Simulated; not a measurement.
## Moving the knobs of a GW run on KNbO3 (P4mm)

Aim: change settings of a G0W0 run on KNbO3 (P4mm) and see what moves.

Method: G0W0 on LDA, plane waves, PAW.

## Step 1: Starting point

Symmetry: P4mm, No. 99, tetragonal system. The conventional cell has a = 3.996 Å, b = 3.996 Å, c = 4.063 Å, α = 90.00°, β = 90.00°, γ = 90.00°. K has 12 O at 2.79 to 2.91 Å nearest. Nb has 6 O at 1.85 to 2.21 Å nearest. Nearest to O lie 2 Nb at 1.85 to 2.21 Å and 4 K at 2.83 Å. Nearest to O lie 2 Nb at 2.00 Å and 4 K at 2.79 to 2.91 Å. Farther neighbours and most contacts between anions are not listed.

The cell and positions come from the Crystallography Open Database and are kept as given unless a step says otherwise. The default PAW set here is soft_2. Its files were made with PBE.

## Step 2: The base run: 4×4×4 mesh, 84 empty bands, screening to 69 eV

Now the one-shot GW correction: screening in the RPA, then the self-energy of the levels asked for.

File input.yaml:

```yaml
crystal:
  lattice:
    - [3.996, 0.0, 0.0]
    - [0.0, 3.996, 0.0]
    - [0.0, 0.0, 4.063]
  atoms:
    - { symbol: K, position: [0.0, 0.0, 0.018] }
    - { symbol: Nb, position: [0.5, 0.5, 0.5] }
    - { symbol: O, position: [0.5, 0.5, 0.044] }
    - { symbol: O, position: [0.5, 0.0, 0.54] }
    - { symbol: O, position: [0.0, 0.5, 0.54] }
kpoints:
  mp_grid: { grid: [4, 4, 4] }
hamiltonian:
  xc: lda
scf:
  occupations: { method: fixed }
gw:
  n_empty_bands: 84
  ecut_chi: 69
  qp_bands: [v2, c2]
  qp_kpoints: band_edges
  screening: { model: contour_deformation }
```

Command:

```sh
$ dft run input.yaml --threads 2 --pin off --max-ram 92160MiB --backend cuda --events-out ev --progress --plain --runs-dir out --devices 1 --max-vram 13GiB  # rebuilt from the run's record
```

Numbers of over 12 decimals in the logs are rounded to 6 here.

What it wrote:

```text
GPUs: using 1 of 1 available (devices: 1).
Engine: dft, x86_64-unknown-linux-gnu
Pseudopotentials: kind: paw
Pseudopotential: K, paw, valence charge 9, recommended cutoff 420 eV (normal), K.paw
Pseudopotential: Nb, paw, valence charge 13, recommended cutoff 420 eV (normal), Nb.paw
Pseudopotential: O, paw, valence charge 6, recommended cutoff 420 eV (normal), O.paw
Functional definition: SPW92
  exchange = slater_x
  correlation = pw_c
device memory: the entry about to start is reckoned to put 0.7 GiB on a device that reports 54.3 GiB free (of which the cap on the GPU budget leaves the run 13.0 GiB)
GPU FFT provider: cuFFT
GPU libraries: cuBLAS 13.8.2, cuFFT 12.4.0, cuSOLVER 12.3.4
Crystal: 5 atoms, lattice volume = 64.878 Å³
Basis set: ecut = 420 eV, 1277 PW (Γ)
Bands: 25, of which v1, the nominal top of the filled ones, is band 20 counted from 1 (19 counted from 0)
Symmetry: 8 space group operations
Space group: P4mm (ITA 99), of the structure as read, at distance tolerance 4.0e-5 Å
k-points: 18 of 64 (time reversal used)
Non-local potential: K, projectors of the file, l = 0: 3, l = 1: 2, l = 2: 2
Non-local potential: Nb, projectors of the file, l = 0: 3, l = 1: 2, l = 2: 2, l = 3: 1
Non-local potential: O, projectors of the file, l = 0: 2, l = 1: 2, l = 2: 1
PAW form: soft (Blöchl's): semilocal exchange-correlation on the pseudo side does not see the compensation charge
PAW frozen core: K, regenerated for the run's functional, and the local potential with it (the file was generated under x = pbe(κ = 0.804, μ = 0.219515), c = pbe(β = 0.066725))
PAW frozen core: Nb, regenerated for the run's functional, and the local potential with it (the file was generated under x = pbe(κ = 0.804, μ = 0.219515), c = pbe(β = 0.066725))
PAW frozen core: O, regenerated for the run's functional, and the local potential with it (the file was generated under x = pbe(κ = 0.804, μ = 0.219515), c = pbe(β = 0.066725))
PAW one-centre angular grid: K, 110 points (default); XC on 64 Gauss nodes
PAW one-centre angular grid: Nb, 590 points (default); XC on 64 Gauss nodes
PAW one-centre angular grid: O, 110 points (default); XC on 64 Gauss nodes
Initial density: superposition of atomic densities (neutral atoms: chi_scale 0, normalization atom), corrected by the library's trained network
Initial wavefunctions: pseudopotential atomic-orbital guess
GPU buffer pool allocated for 21870 grid points (all kernels)
GPU transforms: local potential and band sums: pruned to the plane-wave sphere, on 27×27×27
Functional: x = slater, c = lda
SCF iter   1: F=—  HF=-7610.273586 eV  |F-HF|=—  |Δ(HF+E_count)|=         —  Δρ=1.85e-2  dr2=2.02e-1  ethr=1.77e-3  ⟨swp⟩=4.7  Hψ=1926  notcnv=0  defer=42
[...]
E_vxc        = -656.443341  (∫ρ·V_xc dr)
  E_paw        = -4147.013416  (= ΣΔE_a)
  E_vpaw       = -249.152854  (= ΣTr[D̂ρ^β])
  E_aug_tail   = 0.007423  (compensation charges beyond the density's cutoff)
  E_ewald      = -2795.138623
  E_core_change = 0.973959  (= ΣΔE_core)
  E_smearing   = -0.000000  (= −TS)
  E_closure    = 0.000000  (closes the sum)
  Σ components = -7610.228302   (vs F -7610.228302, Δ=0.00e0)
--- Band table (eV; the first three rows and the last of 18) ---
  k-point 0: bands = [... 16 lower, 6.7506, 6.8863, 7.0799, 7.0799, 9.4457, 10.1128, 10.1128, 13.4693, ... 1 higher]
  k-point 1: bands = [... 16 lower, 6.2187, 6.5251, 7.1026, 7.1026, 9.5007, 11.1491, 11.1491, 13.4825, ... 1 higher]
  k-point 2: bands = [... 16 lower, 5.8582, 6.3168, 7.0922, 7.0922, 9.5575, 12.1661, 12.1661, 13.4927, ... 1 higher]
  k-point 17: bands = [... 16 lower, 4.0018, 7.7376, 7.7376, 7.9434, 13.1706, 13.1706, 13.1791, 16.3202, ... 1 higher]
--- G₀W₀: contour deformation, 6 samples at zero and on the imaginary axis and 2 off it, 64 q-points, 84 empty bands' worth ---
  eigenvalues of the whole cell's RPA ε∞ on this k-mesh (on a slab, of 1 + 4πα/V) = 5.1001, 6.2758, 6.2758; static W/v taken at q = 0 is 0.169919
  bands read: the sum over 104 bands ends inside a degenerate multiplet in 3 slots, whose members it reads at an even weight; the widest, k=2: bands 104 to 105 (counted from 1) at 1/2 each
  gw.qp_kpoints: band_edges: 8 of 18 stored k-points solved, in 1 pass; an edge of the gap read off the rows below is read off those points alone
    valence top: of the k-points left out ik 13 came nearest to being solved in a further pass, in band 20 (counted from 1, as in the quasiparticle table): it holds the edge there only if its correction is more favourable than any solved in that band by at least 0.526 eV; those differ by 0.042 eV
    conduction bottom: of the k-points left out ik 3 came nearest to being solved in a further pass, in band 21 (counted from 1, as in the quasiparticle table): it holds the edge there only if its correction is more favourable than any solved in that band by at least 0.705 eV; those differ by 0.171 eV
    ik  band        ε_KS         Σx   Σc(E_QP)       V_xc       Z   E_QP_lin       E_QP  E_QP is
     0    19      7.0799   -25.5188     4.7449   -20.8085  0.7218     7.1145     7.1145  root
     0    20      7.0799   -25.5188     4.7449   -20.8085  0.7218     7.1145     7.1145  root
     0    21      9.4457   -12.4832    -4.6435   -18.5014  0.7808    10.8559    10.8204  root
     0    22     10.1128   -13.4463    -4.2290   -19.0850  0.7735    11.5610    11.5224  root
     1    19      7.1026   -25.8711     4.8016   -21.1112  0.7246     7.1443     7.1444  root
     1    20      7.1026   -25.8711     4.8016   -21.1112  0.7246     7.1443     7.1444  root
     1    21      9.5007   -12.5713    -4.6804   -18.6334  0.7797    10.9190    10.8824  root
     1    22     11.1491   -14.2440    -4.4901   -20.2109  0.7571    12.6785    12.6259  root
[...]
17    19      7.7376   -25.8655     4.8847   -21.0023  0.7226     7.7591     7.7591  root
    17    20      7.9434   -25.9252     4.9118   -21.0734  0.7205     8.0034     8.0035  root
    17    21     13.1706   -14.8364    -5.7893   -22.1718  0.7118    14.8144    14.7167  root
    17    22     13.1706   -14.8364    -5.7893   -22.1718  0.7118    14.8144    14.7167  root
[key lines of the parts left out:]
SCF converged after 8 iterations
Free energy (F): -7610.228302 eV
Fermi energy:    7.943369 eV
```

The job ended after 7 s (1 × NVIDIA H100 80GB HBM3 (shared by 6 runs) with 2 threads of AMD EPYC 7R13 (Zen 3), shared host; peak memory 1.1 GiB).

Numbers from this step:

* bands summed: 104
* RPA ε∞ on this mesh (eigenvalues): 5.100, 6.276, 6.276
* plane waves in the screening matrix: 81
* q-points in the mesh: 64
* G0W0 gap on the mesh: 2.817 eV
* k of the valence top: -0.5, -0.5, -0.5
* k of the conduction bottom: 0, 0, 0
* starting gap on the mesh: 1.502 eV
* Z at the valence top: 0.7205
* Z at the conduction bottom: 0.7808
* least direct G0W0 gap on the computed points: 3.706 eV

The gap on the mesh goes from 1.50 eV to 2.82 eV, a correction of +1.31 eV. Between the two edge states, bare exchange in place of the xc potential would open the gap by 10.87 eV, and correlation takes back 9.56 eV.

## Step 3: Variant: static remainder

This step: G0W0 on LDA, plane waves, norm-conserving pseudopotentials.

input.yaml, as its differences from that of step 2:

```diff
@@ -15,2 +15,3 @@
   xc: lda
+  pseudopotentials: { kind: nc }
 scf:
@@ -18,4 +19,4 @@
 gw:
-  n_empty_bands: 84
-  ecut_chi: 69
+  n_empty_bands: 68
+  ecut_chi: 100
   qp_bands: [v2, c2]
@@ -23 +24,2 @@
   screening: { model: contour_deformation }
+  static_remainder: true
```

What it wrote:

```text
Warning: gw takes pair_densities: pseudo, which can misplace gaps by tens of per cent, since gw.static_remainder lacks the terms of the atoms
GPUs: using 1 of 1 available (devices: 1).
[...]
GPU FFT provider: cuFFT
GPU libraries: cuBLAS 13.8.2, cuFFT 12.4.0, cuSOLVER 12.3.4
Crystal: 5 atoms, lattice volume = 64.878 Å³
Basis set: ecut = 1142.878222 eV, 5663 PW (Γ)
Bands: 25, of which v1, the nominal top of the filled ones, is band 20 counted from 1 (19 counted from 0)
[... 1 set-up line as in the run before ...]
[...]
k-points: 18 of 64 (time reversal used)
[...]
GPU buffer pool allocated for 91125 grid points (all kernels)
[...]
SCF iter   1: F=—  HF=-3866.713707 eV  |F-HF|=—  |Δ(HF+E_count)|=         —  Δρ=7.54e-2  dr2=4.96e0  ethr=3.10e-3  ⟨swp⟩=5.8  Hψ=2034  notcnv=0  defer=42
[...]
SCF iter   9: F=-3864.957559 eV  HF=-3864.957559 eV  |F-HF|=1.47e-8  |Δ(HF+E_count)|=   7.05e-7  Δρ=8.48e-6  dr2=3.77e-8  ethr=2.50e-10  ⟨swp⟩=13.4  Hψ=3090  notcnv=0
SCF 1 converged in 9 iterations: F = -3864.957559 eV  dr2 = 3.77e-8
[...]
NSCF: frozen V_eff on 18 k-points, pencils in batches of 32, up to order 100
[...]
NSCF: frozen V_eff on 18 k-points
G₀W₀ screening: q 1/18
[... further progress lines ...]
SCF converged after 9 iterations
Free energy (F): -3864.957559 eV
[...]
Internal energy: -3864.957559 eV  (E = F + TS)
E sigma→0 (E₀):  -3864.957559 eV
Fermi energy:    8.038047 eV
[...]
--- Band table (eV; the first three rows and the last of 18) ---
  k-point 0: bands = [... 16 lower, 6.8525, 6.9810, 7.1763, 7.1763, 9.5395, 10.2077, 10.2077, 13.5679, ... 1 higher]
  k-point 1: bands = [... 16 lower, 6.3206, 6.6273, 7.1964, 7.1964, 9.5946, 11.2440, 11.2440, 13.5809, ... 1 higher]
  k-point 2: bands = [... 16 lower, 5.9523, 6.4198, 7.1843, 7.1843, 9.6514, 12.2593, 12.2593, 13.5911, ... 1 higher]
  k-point 17: bands = [... 16 lower, 4.1046, 7.8328, 7.8328, 8.0380, 13.2660, 13.2660, 13.2744, 16.4345, ... 1 higher]
[...]
static-remainder magnitude (band-truncation diagnostic): 1.4577 eV
[...]
0    19      7.1763   -24.5972     4.4384   -19.5531  0.7185     6.5615     6.5706  root
     0    20      7.1763   -24.5972     4.4384   -19.5531  0.7185     6.5615     6.5706  root
     0    21      9.5395   -10.2584    -4.8684   -15.9217  0.7792    10.3446    10.3344  root
     0    22     10.2077   -11.3601    -4.4762   -16.6356  0.7718    11.0176    11.0070  root
     1    19      7.1964   -24.9033     4.4746   -19.8045  0.7215     6.5628     6.5722  root
     1    20      7.1964   -24.9033     4.4746   -19.8045  0.7215     6.5628     6.5722  root
     1    21      9.5946   -10.3100    -4.9067   -16.0119  0.7781    10.4001    10.3897  root
     1    22     11.2440   -12.0306    -4.7524   -17.5919  0.7548    12.0659    12.0527  root
[...]
17    19      7.8328   -25.0155     4.5787   -19.8166  0.7191     7.2041     7.2127  root
    17    20      8.0380   -25.0661     4.6030   -19.8768  0.7165     7.4440     7.4518  root
    17    21     13.2660   -12.0536    -6.0251   -18.8827  0.7083    14.0934    14.0700  root
    17    22     13.2660   -12.0536    -6.0251   -18.8827  0.7083    14.0934    14.0700  root
```

It took 6.3 s on 1 × NVIDIA H100 80GB HBM3 (shared by 6 runs) with 2 threads; peak memory 1.2 GiB; 8.6 s of CPU time.

Against the base:

| setting | base | variant |
| --- | --- | --- |
| files | default PAW | norm-conserving |
| empty bands | 84 | 68 |
| screening cutoff (eV) | 69 | 100 |
| static remainder | - | true |

| quantity | variant | base |
| --- | --- | --- |
| starting gap on the mesh | 1.501 | 1.502 |
| G0W0 gap on the mesh | 2.883 | 2.817 |
| least direct G0W0 gap on the computed points | 3.764 | 3.706 |
| Z at the valence top | 0.716 | 0.720 |
| Z at the conduction bottom | 0.779 | 0.781 |

## Step 4: Variant: norm-conserving files, smooth pair densities

input.yaml, as its differences from that of step 3:

```diff
@@ -19,4 +19,4 @@
 gw:
-  n_empty_bands: 68
-  ecut_chi: 100
+  n_empty_bands: 105
+  ecut_chi: 80
   qp_bands: [v2, c2]
@@ -24,2 +24,2 @@
   screening: { model: contour_deformation }
-  static_remainder: true
+  pair_densities: pseudo
```

What it wrote:

```text
GPUs: using 1 of 1 available (devices: 1).
[...]
GPU FFT provider: cuFFT
GPU libraries: cuBLAS 13.8.2, cuFFT 12.4.0, cuSOLVER 12.3.4
Crystal: 5 atoms, lattice volume = 64.878 Å³
Basis set: ecut = 1142.878222 eV, 5663 PW (Γ)
Bands: 25, of which v1, the nominal top of the filled ones, is band 20 counted from 1 (19 counted from 0)
[... 1 set-up line as in the run before ...]
[...]
k-points: 18 of 64 (time reversal used)
[...]
GPU buffer pool allocated for 91125 grid points (all kernels)
[...]
SCF iter   1: F=—  HF=-3866.713707 eV  |F-HF|=—  |Δ(HF+E_count)|=         —  Δρ=7.54e-2  dr2=4.96e0  ethr=3.10e-3  ⟨swp⟩=5.8  Hψ=2034  notcnv=0  defer=42
[...]
SCF iter   9: F=-3864.957559 eV  HF=-3864.957559 eV  |F-HF|=1.47e-8  |Δ(HF+E_count)|=   7.05e-7  Δρ=8.48e-6  dr2=3.77e-8  ethr=2.50e-10  ⟨swp⟩=13.4  Hψ=3090  notcnv=0
SCF 1 converged in 9 iterations: F = -3864.957559 eV  dr2 = 3.77e-8
[...]
G₀W₀ screening: q 1/18
[... further progress lines ...]
SCF converged after 9 iterations
Free energy (F): -3864.957559 eV
[...]
Internal energy: -3864.957559 eV  (E = F + TS)
E sigma→0 (E₀):  -3864.957559 eV
Fermi energy:    8.038047 eV
[...]
--- Band table (eV; the first three rows and the last of 18) ---
  k-point 0: bands = [... 16 lower, 6.8525, 6.9810, 7.1763, 7.1763, 9.5395, 10.2077, 10.2077, 13.5679, ... 1 higher]
  k-point 1: bands = [... 16 lower, 6.3206, 6.6273, 7.1964, 7.1964, 9.5946, 11.2440, 11.2440, 13.5809, ... 1 higher]
  k-point 2: bands = [... 16 lower, 5.9523, 6.4198, 7.1843, 7.1843, 9.6514, 12.2593, 12.2593, 13.5911, ... 1 higher]
  k-point 17: bands = [... 16 lower, 4.1046, 7.8328, 7.8328, 8.0380, 13.2660, 13.2660, 13.2744, 16.4345, ... 1 higher]
[...]
0    19      7.1763   -24.5972     4.7842   -19.5531  0.7204     6.9149     6.9164  root
     0    20      7.1763   -24.5972     4.7842   -19.5531  0.7204     6.9149     6.9164  root
     0    21      9.5395   -10.2584    -4.5838   -15.9217  0.7798    10.6390    10.6191  root
     0    22     10.2077   -11.3601    -4.1679   -16.6356  0.7725    11.3370    11.3153  root
     1    19      7.1964   -24.9033     4.8364   -19.8045  0.7232     6.9325     6.9340  root
     1    20      7.1964   -24.9033     4.8364   -19.8045  0.7232     6.9325     6.9340  root
     1    21      9.5946   -10.3100    -4.6185   -16.0119  0.7787    10.6983    10.6780  root
     1    22     11.2440   -12.0306    -4.4070   -17.5919  0.7559    12.4274    12.3982  root
[...]
17    19      7.8328   -25.0155     4.9297   -19.8166  0.7212     7.5622     7.5637  root
    17    20      8.0380   -25.0661     4.9578   -19.8768  0.7189     7.8054     7.8065  root
    17    21     13.2660   -12.0536    -5.6351   -18.8827  0.7094    14.5122    14.4600  root
    17    22     13.2660   -12.0536    -5.6351   -18.8827  0.7094    14.5122    14.4600  root
```

Run time: 8.3 s. Hardware: 1 × NVIDIA H100 80GB HBM3 (shared by 6 runs) with 2 threads; peak memory 1.2 GiB; 10 s of CPU time.

The G0W0 gap on the mesh is 2.813 eV.

Against the base:

| setting | base | variant |
| --- | --- | --- |
| files | default PAW | norm-conserving |
| empty bands | 84 | 105 |
| screening cutoff (eV) | 69 | 80 |
| pair densities | - | pseudo |

| quantity | variant | base |
| --- | --- | --- |
| starting gap on the mesh | 1.501 | 1.502 |
| G0W0 gap on the mesh | 2.813 | 2.817 |
| least direct G0W0 gap on the computed points | 3.703 | 3.706 |
| Z at the valence top | 0.719 | 0.720 |
| Z at the conduction bottom | 0.780 | 0.781 |

## Step 5: Outcome

| Item | Value |
| --- | --- |
| base | 2.82 eV, 7 s |
| static remainder | 2.88 eV, 6.3 s |
| norm-conserving files, smooth pair densities | 2.81 eV, 8.3 s |

What this shows: Static remainder: the gap moves by +0.07 eV (the plane-wave cutoff goes from 420 to 1142.88 eV); such settings are too crude to quote. The variant differs from the base in files, empty bands, screening cutoff and static remainder together, so the change can't be laid to one of them. This option needs pseudo pair densities, which the log warns can misplace gaps. Norm-conserving files, smooth pair densities: the gap moves by −0.004 eV (the plane-wave cutoff goes from 420 to 1142.88 eV). The variant differs from the base in files, empty bands, screening cutoff and pair densities together, so the change can't be laid to one of them. All runs here use a coarse mesh and modest cutoffs; they test settings and are not final values. The 4×4×4 mesh is coarse for this cell (its supercell is 16 Å along the shortest edge). The RPA ε∞ on it, from the LDA start, is 5.10 and 6.28; such meshes misread the long-range screening, most where the gap is narrow. The many-body steps are scalar-relativistic: spin-orbit coupling is not in them.

[Paths, hosts, dates, memory and timing lines, banners, echoed tables and standing remarks are left out of the program output.]

[Logs are printed without paths, hosts, clocks, repeated set-up lines and the standing remarks that a program may print on its own settings, such as how far it seeks lower states.]

[Runs of the session that timed out or met a known fault of the program may be left out.]

[Cells called generated may have been cut or substituted from an entry of the Crystallography Open Database or the Materials Project.]

[Hosts, paths, dates, database ids (printed as entryN), source tags and the programs' standing remarks are cut or masked in the printed files.]
